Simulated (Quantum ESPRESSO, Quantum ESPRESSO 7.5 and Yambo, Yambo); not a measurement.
## How the form of the self-energy moves the gap of SiC (Moissanite)

Aim: compare treatments of exchange, screening and correlation for the gap of SiC (Moissanite).

Main program and level: Quantum ESPRESSO 7.5 and Yambo 5.3.0; PBE and many-body steps on it, plane waves.

**Experimental background.**

- Gap 3.33 eV: band gap at cryogenic temperature; bulk crystal (literature value) (quoted in “Silicon carbide diodes for neutron detection”, 2020, arxiv:2009.14696).

## 1. The structure

The structure is hexagonal, space group P6_3mc (No. 186). Conventional cell: a = 3.076 Å, b = 3.076 Å, c = 5.048 Å, α = 90.00°, β = 90.00°, γ = 120.00°. Nearest to Si lie 4 C at 1.87 to 1.94 Å. Nearest to C lie 4 Si at 1.87 to 1.94 Å. Farther neighbours are not listed.

The cell and positions come from the Crystallography Open Database and are kept as given unless a step says otherwise.

## 2. Empty states on the mesh, 6×6×4 mesh, 273 bands

This step: Quantum ESPRESSO 7.5; DFT, PBE, plane waves, norm-conserving pseudopotentials.

The sums over transitions need many empty states on a uniform mesh; this step solves for them.

Contents of pw.in:

```
&control
  calculation = 'nscf'
  prefix = 'x'
  outdir = 'o'
  pseudo_dir = 'pseudo'
/
&system
  ibrav = 0
  nat = 4
  ntyp = 2
  ecutwfc = 74.0
  nbnd = 273
  force_symmorphic = .true.
/
&electrons
  conv_thr = 1e-9
  electron_maxstep = 80
  diago_full_acc = .true.
  diago_thr_init = 5e-6
/
ATOMIC_SPECIES
  Si 28.085 Si.upf
  C 12.011 C.upf
CELL_PARAMETERS angstrom
  3.0760000000 0.0000000000 0.0000000000
  -1.5380000000 2.6638941420 0.0000000000
  0.0000000000 0.0000000000 5.0480000000
ATOMIC_POSITIONS crystal
  Si 0.3333333333 0.6666666667 0.0000000000
  Si 0.6666666667 0.3333333333 0.5000000000
  C 0.3333333333 0.6666666667 0.3850000000
  C 0.6666666667 0.3333333333 0.8850000000
K_POINTS automatic
  6 6 4 0 0 0
```

Run with:

```
> OMP_NUM_THREADS=1 mpirun -n 8 pw.x -nk 4 -in pw.in > pw.out
```

The log of the run:

```text
Program PWSCF v.7.5 starts

     This program is part of the open-source Quantum ESPRESSO suite
     for quantum simulation of materials; please cite
         "P. Giannozzi et al., J. Phys.:Condens. Matter 21 395502 (2009);
         "P. Giannozzi et al., J. Phys.:Condens. Matter 29 465901 (2017);
         "P. Giannozzi et al., J. Chem. Phys. 152 154105 (2020);
     in publications or presentations arising from this work. More details at

     Atomic positions and unit cell read from directory:
     o/x.save/

     Message from routine setup:
[...]
190.1673

          k = 0.0000 0.0000-0.3047 (  2978 PWs)   bands (ev):

[...]
77.8427  77.8427  77.8427  77.8427  78.6509  78.6509  79.2771  79.2771
     [... 23 further rows ...]
   185.6545 185.6545 188.1475 188.1475 188.1475 188.1475 191.6097 191.6097
   191.6097

          k = 0.0000 0.1925 0.0000 (  2982 PWs)   bands (ev):

     [... further k-points ...]

     highest occupied, lowest unoccupied level (ev):     9.8010   12.1304

     XML data file, pseudopotentials, collected wavefunctions

=------------------------------------------------------------------------------=
   JOB DONE.
=------------------------------------------------------------------------------=
```

Run time: 26 s. Hardware: 8 MPI ranks of Intel Xeon Platinum 8488C (Sapphire Rapids), shared host; peak memory 0.78 GiB; 3.4 min of CPU time.

This step gave:

```yaml
gap: 2.329 eV
k_of_the_valence_top: 0, 0, 0
k_of_the_conduction_bottom: 0.3333, 0.3333, 0
least_direct_gap: 4.083 eV
k_points_computed: 24
lowest_point_of_the_top_converged_band_above_the_valence_top: 180.3664 eV
```

On this mesh the gap is 2.329 eV.

The density comes from a self-consistent run that is not shown.

## 3. Conversion and set-up

This step: Yambo 5.3.0; conversion and set-up on PBE, plane waves, norm-conserving pseudopotentials.

The states are converted to the many-body program's format and the q mesh is built.

Run with:

```
> (cd o/x.save; p2y > p2y.log; mv SAVE ../..); yambo > setup.log
```

The log of the run:

```text
 Yambo, version 5.3.0

 [02] CORE Variables Setup
 =========================

  [02.01] Unit cells
  ==================

  Cell kind             :  HCP
  Atoms in the cell     :  Si  C
  number of Si atoms    :  2
  number of C  atoms    :  2

  List of atomic masses
  Mass of Si    :  28.08500
  Mass of C     :  12.01100

  List of atomic coordinates    : [cc]
  Si1       : -0.29064E-09   3.3560       0.0000      order 1
  Si2       :  2.906399  1.678010  4.769669  order 2
  C1       : -0.29064E-09   3.3560       3.6726      order 3
[...]
Q [ 1]         [rlu]:  0.000000  0.000000  0.000000
 Q [ 2]         [rlu]:  0.000000  0.000000  0.250000
 Q [ 3]         [rlu]:  0.000000  0.000000 -0.500000
[...]
Q [ 8]         [rlu]:  0.10530E-16  0.33333      0.25000
 Q [ 9]         [rlu]:  0.10530E-16  0.33333     -0.50000
 Q [10]         [rlu]: -0.15794E-16 -0.50000       0.0000
     [... 12 further rows ...]
 Q [23]         [rlu]: -0.10530E-16 -0.33333      0.25000
 Q [24]         [rlu]: -0.166667 -0.333333  0.250000

  [03.01] X indexes
  =================

   [03.01.01] Sigma indexes
   ========================

 [06] Game Over & Game summary
```

## 4. G0W0, Godby-Needs plasmon pole

G0W0 replaces the xc potential by the self-energy, built once from these orbitals. Only a window of levels is corrected, while the sums run over the empty bands that the input names.

This step: G0W0 on PBE, plane waves, norm-conserving pseudopotentials.

Contents of gw2.in:

```
HF_and_locXC
gw0
dyson
ppa
em1d
rim_cut
RandQpts= 1000000
RandGvec= 1 RL
EXXRLvcs= 74 Ry
VXCRLvcs= 296 Ry
Chimod= "HARTREE"
% BndsRnXp
 1 | 116 |
%
NGsBlkXp= 10.5 Ry
% LongDrXp
 1 | 1 | 1 |
%
% GbndRnge
 1 | 116 |
%
DysSolver= "n"
ExtendOut
PPAPntXp= 27.21138 eV
% QPkrange
 1 | 1 | 7 | 10 |
 19 | 19 | 7 | 10 |
 10 | 10 | 7 | 10 |
%
```

Run with:

```
> OMP_NUM_THREADS=1 mpirun -n 8 yambo -F gw2.in -J gw2 -C gw2 > gw2.log
```

The log of the run:

```text
 Yambo, version 5.3.0

 [02] CORE Variables Setup
 =========================

  [... cell, symmetries and grids as in the set-up ...]

  [02.05] Energies & Occupations
  ==============================

  [X] === General ===
  [X] Electronic Temperature                        :  0.000000  0.000000 [eV K]
  [X] Bosonic    Temperature                        :  0.000000  0.000000 [eV K]
  [X] Finite Temperature mode                       : no
  [X] El. density                                   :  0.38681E+24 [cm-3]
  [X] Fermi Level                                   :  9.800985 [eV]

  [X] === Gaps and Widths ===
  [X] Conduction Band Min                           :  2.329375 [eV]
  [X] Valence Band Max                              :  0.000000 [eV]
  [X] Filled Bands                                  :   8
  [X] Empty Bands                                   :    9  273
  [X] Direct Gap                                    :  4.082938 [eV]
  [X] Direct Gap localized at k                     :  10
  [X] Indirect Gap                                  :  2.329375 [eV]
  [X] Indirect Gap between kpts                     :   1  19
  [X] Last valence band width                       :  4.041689 [eV]
  [X] 1st conduction band width                     :  3.376941 [eV]

 [03] Transferred momenta grid and indexing
 ==========================================

 IBZ Q-points                                      :  24
 BZ  Q-points                                      :  144

 K/Q-points units:
 rlu = crystal or reduced units; cc = cartesian coordinates; iku = interal k-units

 Q [ 1]         [rlu]:  0.000000  0.000000  0.000000
 Q [ 2]         [rlu]:  0.000000  0.000000  0.250000
 Q [ 3]         [rlu]:  0.000000  0.000000 -0.500000
 Q [ 4]         [rlu]:  0.52648E-17  0.16667       0.0000
 Q [ 5]         [rlu]:  0.52648E-17  0.16667      0.25000
 Q [ 6]         [rlu]:  0.52648E-17  0.16667     -0.50000
 Q [ 7]         [rlu]:  0.10530E-16  0.33333       0.0000
 Q [ 8]         [rlu]:  0.10530E-16  0.33333      0.25000
 Q [ 9]         [rlu]:  0.10530E-16  0.33333     -0.50000
 Q [10]         [rlu]: -0.15794E-16 -0.50000       0.0000
     [... 12 further rows ...]
 Q [23]         [rlu]: -0.10530E-16 -0.33333      0.25000
 Q [24]         [rlu]: -0.166667 -0.333333  0.250000

 [04] Coloumb potential Random Integration (RIM)
 ===============================================

  [04.01] RIM initialization
  ==========================

  * Diagonal components only detected *

  8 x (sBL volume)        :  0.049368 [a.u.]
  sBZ random points       :  1000000
  Points outside the sBZ  :   7980387
  RL volume               :  0.888629 [a.u.]
  Integrated volume       :  0.890813 [a.u.]

  [04.02] RIM integrals
  =====================

  Gamma point sphere radius             :  0.066543 [a.u.]
  Points outside the sphere             :   800052
  [Int_sBZ(q=0) 1/q^2]*(Vol_sBZ)^(-1/3) =:  7.695808
                                 should be <:  7.795600

  Summary of Coulomb integrals for non-metallic bands |Q|[au] RIM/Bare

  Q [1] 0.100000E-4 0.987199 * Q [2] 0.164665 0.990669
  Q [4] 0.208024 1.087162 * Q [5] 0.265308 1.047720
  Q [22] 0.265308 1.048576 * Q [3] 0.329330 1.005629
  Q [13] 0.360308 1.031354 * Q [6] 0.389528 1.013153
  Q [14] 0.396152 1.024294 * Q [7] 0.416047 1.023896
  Q [23] 0.447448 1.020214 * Q [8] 0.447448 1.019652
[...]
Q [18] 0.641386 1.009561 * Q [11] 0.645430 1.011360
  Q [12] 0.705637 1.008844 * Q [19] 0.720615 1.009561
  Q [20] 0.739189 1.009023 * Q [21] 0.792303 1.007466

 [WARNING] [Xp] User bands 1-116 break level degeneracy

 [05] Dipoles
 ============

  [05.01] Setup: observables and procedures
  =========================================

  [WARNING] [x,Vnl] slows the Dipoles computation. To neglect it rename the ns.kb_pp file

 [06] Dynamic Dielectric Matrix (PPA)
 ====================================

 [SLK-Inversion]  Pools        :  2
 [SLK-Inversion]  BLACS grid   :  2  2

 [WR./gw2//ndb.pp]---------------------------------------------------------------
  Brillouin Zone Q/K grids (IBZ/BZ)                :   24  144   24  144
  RL vectors                                       :   3863 [WF]
  Coulomb cutoff potential                         : none
  Electronic Temperature                           :  0.000000 [K]
  Bosonic    Temperature                           :  0.000000 [K]
  PPA    diel. fun.  energies                      : Perdew, Burke & Ernzerhof(X)+Perdew, Burke & Ernzerhof(C)
  wavefunctions                                    : Perdew, Burke & Ernzerhof(X)+Perdew, Burke & Ernzerhof(C)
  Global Gauge                                     : length
  X matrix size                                    :  147
  X band range                                     :    1  116
  X e/h energy range                               : -1.000000 -1.000000 [eV]
  X Time ordering                                  : R
  X Hxc Kernel                                     : HARTREE
  X Drude frequency                                :  0.000000  0.000000
  X poles                                          :  100.0000 [o/o]
  RL vectors in the sum                            :   3863
  [r,Vnl] included                                 : yes
  Field direction                                  :  0.577350E-5  0.577350E-5  0.577350E-5
  BZ energy Double Grid                            : no
  BZ energy DbGd points                            : 0
  BZ Q point size factor                           : -1.000000
  X Optical Averaged directions                    : none

 [07] Local Exchange-Correlation + Non-Local Fock
 ================================================

 [VXC] Plane waves :  23969
 [EXS] Plane waves :  3009

 QP @ state[ 1 ] K range:  1  1
 QP @ state[ 1 ] b range:   7  10
 QP @ state[ 2 ] K range:  10  10
 QP @ state[ 2 ] b range:   7  10
 QP @ state[ 3 ] K range:  19  19
 QP @ state[ 3 ] b range:   7  10

 [xc] Functional : Perdew, Burke & Ernzerhof(X)+Perdew, Burke & Ernzerhof(C)
 [xc] LIBXC used to calculate xc functional
  PP Number of Atomic Species                      :  2
  NLCC RL compoments                               :  23969
  PP Number of Atomic Species                      :  2
  NLCC RL compoments                               :  23969

 [xc] E_xc :  -6.098306 [Ha]
      E_xc :  -12.19661 [Ry]

  Local XC kind (lXC) : Perdew, Burke & Ernzerhof(X)+Perdew, Burke & Ernzerhof(C)
  Non-Local XC kind (nlXC) : Hartree-Fock

  Corrections @ K [1] :  [eV]
 <7|nlXC|7> = -17.61870 -0.98525E-17 <7|lXC|7> = -15.05519  0.15105E-14
 <8|nlXC|8> = -17.20569 -0.11706E-17 <8|lXC|8> = -14.88224  0.000000
 <9|nlXC|9> = -7.046528 -0.86160E-18 <9|lXC|9> = -12.18814  0.000000
 <10|nlXC|10> = -7.235779  0.11432E-17 <10|lXC|10> = -12.74597  0.000000

  Corrections @ K [10] :  [eV]
 <7|nlXC|7> = -15.99155 -0.86749E-17 <7|lXC|7> = -12.72520 -0.12981E-15
 <8|nlXC|8> = -17.61855 -0.14570E-16 <8|lXC|8> = -14.53465  0.000000
[...]
Corrections @ K [19] :  [eV]
[...]
<8|nlXC|8> = -16.82049  0.22590E-16 <8|lXC|8> = -12.97933  0.000000
 <9|nlXC|9> = -5.568475  0.24684E-17 <9|lXC|9> = -9.841561  0.000000
 <10|nlXC|10> = -6.215598  0.26323E-17 <10|lXC|10> = -12.29095  0.18882E-15

 [08] Dyson equation: Newton solver
 ==================================

  [08.01] G0W0 (W PPA)
  ====================

  [  GW  ] Bands range     :    1  116
  [GW/PPA] G damping       :  0.100000 [eV]

  QP @ state[ 1 ] K range:  1  1
  QP @ state[ 1 ] b range:   7  10
  QP @ state[ 2 ] K range:  10  10
  QP @ state[ 2 ] b range:   7  10
  QP @ state[ 3 ] K range:  19  19
  QP @ state[ 3 ] b range:   7  10

   Sc/G bands                                       :    1  116
   Sc/G damping                                     :  0.100000 ev
   Sc bands terminator                              : no
   Sx RL components                                 :  3009

   QP @ state[ 1 ] K range                          :  1  1
   QP @ state[ 1 ] b range                          :   7  10
   QP @ state[ 2 ] K range                          :  10  10
   QP @ state[ 2 ] b range                          :   7  10
   QP @ state[ 3 ] K range                          :  19  19
   QP @ state[ 3 ] b range                          :   7  10
   GF energies kind                                 : Perdew, Burke & Ernzerhof(X)+Perdew, Burke & Ernzerhof(C)
   GF WF`s kind                                     : Perdew, Burke & Ernzerhof(X)+Perdew, Burke & Ernzerhof(C)
   Xs energies kind                                 : Perdew, Burke & Ernzerhof(X)+Perdew, Burke & Ernzerhof(C)
   Xs WF`s kind                                     : Perdew, Burke & Ernzerhof(X)+Perdew, Burke & Ernzerhof(C)

 [11] Game Over & Game summary
```

Numbers from this step:

```
G0W0 gap on the points computed              : 2.924 eV
starting gap on the mesh                     : 2.329 eV
k of the valence top                         : 0, 0, 0
k of the conduction bottom                   : 0.3333, 0.3333, 0
least direct G0W0 gap on the computed points : 4.947 eV
Z at the valence top                         : 0.7988
Z at the conduction bottom                   : 0.8280
```

The gap on the mesh goes from 2.33 eV to 2.92 eV, a correction of +0.59 eV.

[end of part 1 of 2]

[Paths, hosts, dates, memory and timing lines, banners, echoed tables and standing remarks are left out of the program output.]

[Logs are printed without paths, hosts, clocks, repeated set-up lines and the standing remarks that a program may print on its own settings, such as how far it seeks lower states.]

[Runs of the session that timed out or met a known fault of the program may be left out.]

[Hosts, paths, dates, database ids (printed as entryN), source tags and the programs' standing remarks are cut or masked in the printed files.]
